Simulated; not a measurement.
Consider CaSnO3 (Megawite).

```yaml
crystal:
  lattice:
    - [5.68100, 0.00000, 0.00000]
    - [0.00000, 7.90600, 0.00000]
    - [0.00000, 0.00000, 5.53200]
  atoms:
    - { symbol: Ca, position: [0.05090, 0.25000, 0.98690] }
    - { symbol: Ca, position: [0.94910, 0.75000, 0.01310] }
    - { symbol: Ca, position: [0.44910, 0.75000, 0.48690] }
    - { symbol: Ca, position: [0.55090, 0.25000, 0.51310] }
    - { symbol: Sn, position: [0.50000, 0.00000, 0.00000] }
    - { symbol: Sn, position: [0.50000, 0.50000, 0.00000] }
    - { symbol: Sn, position: [0.00000, 0.00000, 0.50000] }
    - { symbol: Sn, position: [0.00000, 0.50000, 0.50000] }
    - { symbol: O, position: [0.46150, 0.25000, 0.09940] }
    - { symbol: O, position: [0.53850, 0.75000, 0.90060] }
    - { symbol: O, position: [0.03850, 0.75000, 0.59940] }
    - { symbol: O, position: [0.96150, 0.25000, 0.40060] }
    - { symbol: O, position: [0.29810, 0.05140, 0.69920] }
    - { symbol: O, position: [0.70190, 0.55140, 0.30080] }
    - { symbol: O, position: [0.20190, 0.94860, 0.19920] }
    - { symbol: O, position: [0.79810, 0.44860, 0.80080] }
    - { symbol: O, position: [0.70190, 0.94860, 0.30080] }
    - { symbol: O, position: [0.29810, 0.44860, 0.69920] }
    - { symbol: O, position: [0.79810, 0.05140, 0.80080] }
    - { symbol: O, position: [0.20190, 0.55140, 0.19920] }
```

The cell and positions come from the Crystallography Open Database and are kept as given unless a step says otherwise. PAW set soft_2, made with PBE.

Gaps computed with an electronic-structure code without a self-energy: LDA 2.52 eV, HSE06 4.16 eV and PBE0 4.89 eV.

Q: What gap should G0W0 on LDA give (2×2×2 mesh, 934 empty bands, screening to 140 eV, default PAW files)?

About 4.13 eV: on its mesh the run moves the gap from 2.52 eV by +1.61 eV. Among the scalar-relativistic levels given, HSE06 is nearest (+0.03 eV). Bands and cutoff are finite, so the gap is not at the basis limit. The miss can reach some tenths of an eV and take either sign; the mesh is an error of its own. The 2×2×2 mesh is coarse for this cell (its supercell is 11 Å along the shortest edge). The RPA ε∞ on it, from the LDA start, is 4.36, 4.37 and 4.55; such meshes misread the long-range screening, most where the gap is narrow. The many-body steps are scalar-relativistic: spin-orbit coupling is not in them.

Measured cost of this study's runs, whether or not they are used above (CaSnO3, 20 atoms, cutoff 420 eV), all on 1 × NVIDIA GB200 (shared by up to 2 runs) with 24 threads of Arm Neoverse V2, shared host:

| run | level | k-mesh | empty bands | screening cutoff | frequencies | wall time |
| --- | --- | --- | --- | --- | --- | --- |
| SCF and bands | LDA | 4×4×4 | – | – | – | 3.2 s |
| G0W0 | LDA | 2×2×2 | 934 | 140 eV | contour deformation | 11 s |
| SCF and bands | HSE06 | 4×2×4 | – | – | – | 17 s |
| SCF and bands | PBE0 | 4×2×4 | – | – | – | 17 s |

[Paths, hosts, dates, memory and timing lines, banners, echoed tables and standing remarks are left out of the program output.]

[Logs are printed without paths, hosts, clocks, repeated set-up lines and the standing remarks that a program may print on its own settings, such as how far it seeks lower states.]

[Runs of the session that timed out or met a known fault of the program may be left out.]

[Cells called generated may have been cut or substituted from an entry of the Crystallography Open Database or the Materials Project.]

[Hosts, paths, dates, database ids (printed as entryN), source tags and the programs' standing remarks are cut or masked in the printed files.]
